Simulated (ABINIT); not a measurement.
**FeS2 (Marcasite): G0W0 with ABINIT, start to end**

How does a plane-wave GW calculation on FeS2 (Marcasite) run from the first input to the gap?

Calculated with ABINIT 10.8.3; PBE and many-body steps on it, plane waves.

The database entry behind the starting cell differs from later determinations by our own check (an axis about 0.6 % short against later determinations), so it need not match the best structure at ambient conditions.

**1. Set-up**

It takes space group Pnnm (No. 58, orthorhombic). The conventional cell has a = 4.440 Å, b = 5.390 Å, c = 3.370 Å, α = 90.00°, β = 90.00°, γ = 90.00°. Nearest to Fe lie 6 S at 2.21 to 2.24 Å. Nearest to S lie 3 Fe at 2.21 to 2.24 Å and 1 S at 2.25 Å. Farther neighbours and most contacts between anions are not listed.

Structure file:

```cif
data_structure
_symmetry_space_group_name_H-M 'Pnnm'
_symmetry_Int_Tables_number 58
_cell_length_a 4.4400
_cell_length_b 5.3900
_cell_length_c 3.3700
_cell_angle_alpha 90.000
_cell_angle_beta 90.000
_cell_angle_gamma 90.000
_cell_volume 80.65
loop_
_atom_site_label
_atom_site_type_symbol
_atom_site_symmetry_multiplicity
_atom_site_Wyckoff_symbol
_atom_site_fract_x
_atom_site_fract_y
_atom_site_fract_z
_atom_site_occupancy
Fe1 Fe 2 a 0.00000 0.00000 0.00000 1
S1 S 4 g 0.20300 0.37500 0.00000 1
```

The cell and positions come from the Crystallography Open Database and are kept as given unless a step says otherwise.

**2. Ground state**

This step: ABINIT 10.8.3; DFT, PBE, plane waves, norm-conserving pseudopotentials.

The ground-state density comes first.

Contents of run.abi:

```
acell 3*1.0 Angstrom
rprim 
  4.440000000000 0.000000000000 0.000000000000
  0.000000000000 5.390000000000 0.000000000000
  0.000000000000 0.000000000000 3.370000000000
ntypat 2
znucl 26 16
natom 6
typat 1 1 2 2 2 2
xred 
  0.000000000000 0.000000000000 0.000000000000
  0.500000000000 0.500000000000 0.500000000000
  0.203000000000 0.375000000000 0.000000000000
  0.297000000000 0.875000000000 0.500000000000
  0.797000000000 0.625000000000 0.000000000000
  0.703000000000 0.125000000000 0.500000000000
pp_dirpath "pseudos"
pseudos "Fe.upf, S.upf"
ecut 41
ngkpt 6 4 6
nshiftk 1
shiftk 0 0 0
kptopt 1
chksymbreak 0
nband 35
occopt 1
tolvrs 1e-10
nstep 60
prtwf 0
optforces 0
optstress 0
indata_prefix "in"
outdata_prefix "out"
tmpdata_prefix "tmp"
```

Launch:

```sh
$ OMP_NUM_THREADS=1 mpirun -n 4 abinit run.abi > log
```

Numbers of over 12 decimals in the logs are rounded to 6 here.

The log of the run:

```text
.Version 10.8.3 of ABINIT. v10.8.2 released Aug 2026.

 Symmetries : space group Pn n m (# 58); Bravais oP (primitive ortho.)
================================================================================
 Values of the parameters that define the memory need of the present run
     intxc =       0    ionmov =       0      iscf =       7    lmnmax =       6
     lnmax =       6     mgfft =      60  mpssoang =       3    mqgrid =    3001
     natom =       6  nloc_mem =       1    nspden =       1   nspinor =       1
    nsppol =       1      nsym =       8    n1xccc =    2501    ntypat =       2
    occopt =       1   xclevel =       2
-    mband =          35        mffmem =           1         mkmem =          12
       mpw =        6844          nfft =      120000          nkpt =          48
================================================================================
  Rough estimation (10% accuracy) of disk space for files :
================================================================================

--------------------------------------------------------------------------------
------------- Echo of variables that govern the present computation ------------
--------------------------------------------------------------------------------
 -outvars: echo values of preprocessed input variables --------
            acell      1.8897261259E+00  1.8897261259E+00  1.8897261259E+00 Bohr

      chksymbreak           0
             ecut      4.10000000E+01 Hartree
-          fftalg         312

              ixc     -101130
              kpt      0.00000000E+00  0.00000000E+00  0.00000000E+00
                       1.66666667E-01  0.00000000E+00  0.00000000E+00
                       3.33333333E-01  0.00000000E+00  0.00000000E+00
                       5.00000000E-01  0.00000000E+00  0.00000000E+00
                       0.00000000E+00  2.50000000E-01  0.00000000E+00
                       1.66666667E-01  2.50000000E-01  0.00000000E+00
                       3.33333333E-01  2.50000000E-01  0.00000000E+00
                       5.00000000E-01  2.50000000E-01  0.00000000E+00
                       0.00000000E+00  5.00000000E-01  0.00000000E+00
   [... 37 further rows ...]
                       3.33333333E-01  5.00000000E-01  5.00000000E-01
                       5.00000000E-01  5.00000000E-01  5.00000000E-01
         kptrlatt        6    0    0      0    4    0      0    0    6
          kptrlen      3.82102623E+01
P           mkmem          12
            natom           6
            nband          35
            ngfft          50      60      40
             nkpt          48
            nstep          60
             nsym           8
           ntypat           2
              occ      2.000000  2.000000  2.000000  2.000000  2.000000  2.000000
                       2.000000  2.000000  2.000000  2.000000  2.000000  2.000000
                       2.000000  2.000000  2.000000  2.000000  2.000000  2.000000
                       2.000000  2.000000  2.000000  2.000000  2.000000  2.000000
                       2.000000  2.000000  2.000000  2.000000  0.000000  0.000000
                       0.000000  0.000000  0.000000  0.000000  0.000000
        optforces           0
        optstress           0
            prtwf           0
            rprim      4.4400000000E+00  0.0000000000E+00  0.0000000000E+00
[...]
spgroup          58

           tolvrs      1.00000000E-10

             xred      0.0000000000E+00  0.0000000000E+00  0.0000000000E+00
[...]
znucl       26.00000   16.00000

================================================================================

 chkinp: Checking input parameters for consistency.

================================================================================
== DATASET  1 ==================================================================
-   mpi_nproc: 4, omp_nthreads: 1 (-1 if OMP is not activated)

--- !DatasetInfo
iteration_state: {dtset: 1, }
dimensions: {natom: 6, nkpt: 48, mband: 35, nsppol: 1, nspinor: 1, nspden: 1, mpw: 6844, }
cutoff_energies: {ecut:  41.0, pawecutdg:  -1.0, }
electrons: {nelect:   5.60000000E+01, charge:   0.00000000E+00, occopt:   1.00000000E+00, tsmear:   1.00000000E-02, }

 Real(R)+Recip(G) space primitive vectors, cartesian coordinates (Bohr,Bohr^-1):
 R(1)=  8.3903840  0.0000000  0.0000000  G(1)=  0.1191841  0.0000000  0.0000000
 R(2)=  0.0000000 10.1856238  0.0000000  G(2)=  0.0000000  0.0981776  0.0000000
 R(3)=  0.0000000  0.0000000  6.3683770  G(3)=  0.0000000  0.0000000  0.1570259
 Unit cell volume ucvol=  5.4424975E+02 bohr^3
 Angles (23,13,12)=  9.00000000E+01  9.00000000E+01  9.00000000E+01 degrees

 getcut: wavevector=  0.0000  0.0000  0.0000  ngfft=  50  60  40
         ecut(hartree)=     41.000   => boxcut(ratio)=   2.04365

--- Pseudopotential description ------------------------------------------------
- Fe Generated using ONCVPSP code by D. R. Hamann
- 26.00000  16.00000  171031                  znucl, zion, pspdat
12 -101130 2 -1 1426                          pspcod,pspxc,lmax,lloc,mmax
     nproj     2     2     2
  pspatm : epsatm=   15.00261711
         --- l  ekb(1:nproj) -->
[...]
pspatm: atomic psp has been read  and splines computed

- S Generated using ONCVPSP code by D. R. Hamann
- 16.00000   6.00000  171031                  znucl, zion, pspdat
12 -101130 2 -1 1146                          pspcod,pspxc,lmax,lloc,mmax
     nproj     2     2     2
  pspatm : epsatm=    9.01821529
         --- l  ekb(1:nproj) -->
[...]
pspatm: atomic psp has been read  and splines computed

   3.70037334E+03                                ecore*ucvol(ha*bohr**3)
--------------------------------------------------------------------------------

_setup2: Arith. and geom. avg. npw (full set) are    6825.021    6825.012

================================================================================

--- !BeginCycle
iteration_state: {dtset: 1, }
solver: {iscf: 7, nstep: 60, nline: 4, wfoptalg: 0, }
tolerances: {tolvrs: 1.00E-10, }

     iter   Etot(hartree)      deltaE(h)  residm     vres2
 ETOT  1  -293.48428608003    -2.935E+02 1.967E-01 1.346E+03
 ETOT  2  -285.06602034907     8.418E+00 4.930E-02 3.920E+04
 ETOT  3  -293.26461067840    -8.199E+00 2.028E-02 6.731E+03
 ETOT  4  -293.43050532243    -1.659E-01 5.024E-03 6.105E+03
 ETOT  5  -293.94081141252    -5.103E-01 1.952E-03 3.848E+03
 ETOT  6  -294.92158011979    -9.808E-01 4.064E-03 2.449E+01
 ETOT  7  -294.92978984164    -8.210E-03 9.414E-04 4.320E+00
 ETOT  8  -294.92963032271     1.595E-04 1.179E-03 4.487E+00
 ETOT  9  -294.93049060899    -8.603E-04 8.554E-04 3.338E-02
 ETOT 10  -294.93049803444    -7.425E-06 1.052E-03 2.363E-02
 ETOT 11  -294.93050392262    -5.888E-06 6.071E-04 9.450E-04
 ETOT 12  -294.93050429695    -3.743E-07 5.612E-04 8.148E-06
 ETOT 13  -294.93050430031    -3.362E-09 2.729E-04 3.979E-07
 ETOT 14  -294.93050430038    -7.412E-11 2.274E-04 1.888E-07
 ETOT 15  -294.93050430046    -7.850E-11 9.932E-05 1.111E-08
 ETOT 16  -294.93050430046     5.230E-12 1.174E-04 2.589E-10
 ETOT 17  -294.93050430046     7.390E-13 5.097E-05 9.181E-12

 At SCF step   17       vres2   =  9.18E-12 < tolvrs=  1.00E-10 =>converged.

--- !ResultsGS
iteration_state: {dtset: 1, }
comment   : Summary of ground state results
lattice_vectors:
- [  8.3903840,   0.0000000,   0.0000000, ]
- [  0.0000000,  10.1856238,   0.0000000, ]
- [  0.0000000,   0.0000000,   6.3683770, ]
lattice_lengths: [   8.39038,   10.18562,    6.36838, ]
lattice_angles: [ 90.000,  90.000,  90.000, ] # degrees, (23, 13, 12)
lattice_volume:   5.4424975E+02
convergence: {deltae:  7.390E-13, res2:  9.181E-12, residm:  5.097E-05, diffor:  0.000E+00, }
etotal    :  -2.94930504E+02
entropy   :   0.00000000E+00
fermie    :   3.46445869E-01
cartesian_stress_tensor: null
pressure_GPa: null
xred      :
- [  0.0000E+00,   0.0000E+00,   0.0000E+00, Fe]
- [  5.0000E-01,   5.0000E-01,   5.0000E-01, Fe]
- [  2.0300E-01,   3.7500E-01,   0.0000E+00,  S]
- [  2.9700E-01,   8.7500E-01,   5.0000E-01,  S]
- [  7.9700E-01,   6.2500E-01,   0.0000E+00,  S]
- [  7.0300E-01,   1.2500E-01,   5.0000E-01,  S]
cartesian_forces: null
force_length_stats: {min: null, max: null, mean: null, }

 Integrated electronic density in atomic spheres:
 ------------------------------------------------
 Atom  Sphere_radius  Integrated_density
[...]
================================================================================

 ----iterations are completed or convergence reached----

 Mean square residual over all n,k,spin=   11.022E-08; max=  50.972E-06
 reduced coordinates (array xred) for    6 atoms
[...]
0.203000000000      0.375000000000      0.000000000000
       0.297000000000      0.875000000000      0.500000000000
       0.797000000000      0.625000000000      0.000000000000
       0.703000000000      0.125000000000      0.500000000000
 rms dE/dt=  0.0000E+00; max dE/dt=  0.0000E+00; dE/dt below (all hartree)
    1       0.000000000000      0.000000000000      0.000000000000
    2       0.000000000000      0.000000000000      0.000000000000
    3       0.000000000000      0.000000000000      0.000000000000
    4       0.000000000000      0.000000000000      0.000000000000
    5       0.000000000000      0.000000000000      0.000000000000
    6       0.000000000000      0.000000000000      0.000000000000

 cartesian coordinates (angstrom) at end:
    1      0.000000     0.000000     0.000000
    2      2.220000     2.695000     1.685000
    3      0.901320     2.021250     0.000000
    4      1.318680     4.716250     1.685000
    5      3.538680     3.368750     0.000000
    6      3.121320     0.673750     1.685000
 length scales=  1.889726125908  1.889726125908  1.889726125908 bohr
              =  1.000000000000  1.000000000000  1.000000000000 angstroms
 prteigrs : about to open file out_EIG
 Fermi (or HOMO) energy (hartree) =   0.34645   Average Vxc (hartree)=  -0.44372
 Eigenvalues (hartree) for nkpt=  48  k points:
 kpt#   1, nband= 35, wtk=  0.00694, kpt=  0.0000  0.0000  0.0000 (reduced coord)
  -2.83737   -2.83736   -1.59501   -1.59497   -1.59034   -1.59033   -1.58832   -1.58829
  -0.27209   -0.18360   -0.11624   -0.08935    0.06389    0.11810    0.14144    0.16278
   0.19123    0.19608    0.20810    0.21358    0.22006    0.29362    0.29392    0.30449
   0.31083    0.31753    0.31890    0.32806    0.38899    0.39869    0.44483    0.45950
   0.46966    0.48453    0.54175
 prteigrs : prtvol=0 or 1, do not print more k-points.

--- !EnergyTerms
iteration_state     : {dtset: 1, }
comment             : Components of total free energy in Hartree
kinetic             :  1.30601166799505E+02
hartree             :  9.39314688186160E+01
xc                  : -4.83963493338893E+01
Ewald energy        : -1.82980126875910E+02
psp_core            :  6.79903544572111E+00
local_psp           : -2.87213764186709E+02
non_local_psp       : -7.67193496778915E+00
total_energy        : -2.94930504300456E+02
total_energy_eV     : -8.02546786824168E+03
band_energy         : -2.44693441994139E+01

== END DATASET(S) ==============================================================
================================================================================

 -outvars: echo values of variables after computation  --------
           etotal     -2.9493050430E+02
            nband          35
             nkpt          48
          spgroup          58
 [... the other variables as echoed above ...]

 Calculation completed.
```

Elapsed: 3.2 min, on 4 MPI ranks of Arm Neoverse V1, shared host; peak memory 0.5 GiB.

This step gave:

| Item | Value |
| --- | --- |
| total energy | -8025.4679 eV |
| gap | 0.8365 eV |
| k of the valence top | 0.3333, 0, 0.1667 |
| k of the conduction bottom | 0, 0.5, 0.5 |
| least direct gap | 1.128 eV |

The gap is indirect, with the least direct gap 0.29 eV higher.

(Continued in part 2 of 3.)

[Paths, hosts, dates, memory and timing lines, banners, echoed tables and standing remarks are left out of the program output.]

[Logs are printed without paths, hosts, clocks, repeated set-up lines and the standing remarks that a program may print on its own settings, such as how far it seeks lower states.]

[Runs of the session that timed out or met a known fault of the program may be left out.]

[Hosts, paths, dates, database ids (printed as entryN), source tags and the programs' standing remarks are cut or masked in the printed files.]

[G0W0 gaps are taken among the corrected bands and points alone; a level outside them can change the order at an edge.]

[Where the unnamed code stands beside ABINIT at settings called matched, ABINIT's density can come from a denser mesh and the files from another edition; pairs whose starting gaps differed by over 0.03 eV were left out, so agreement reads better than it is.]
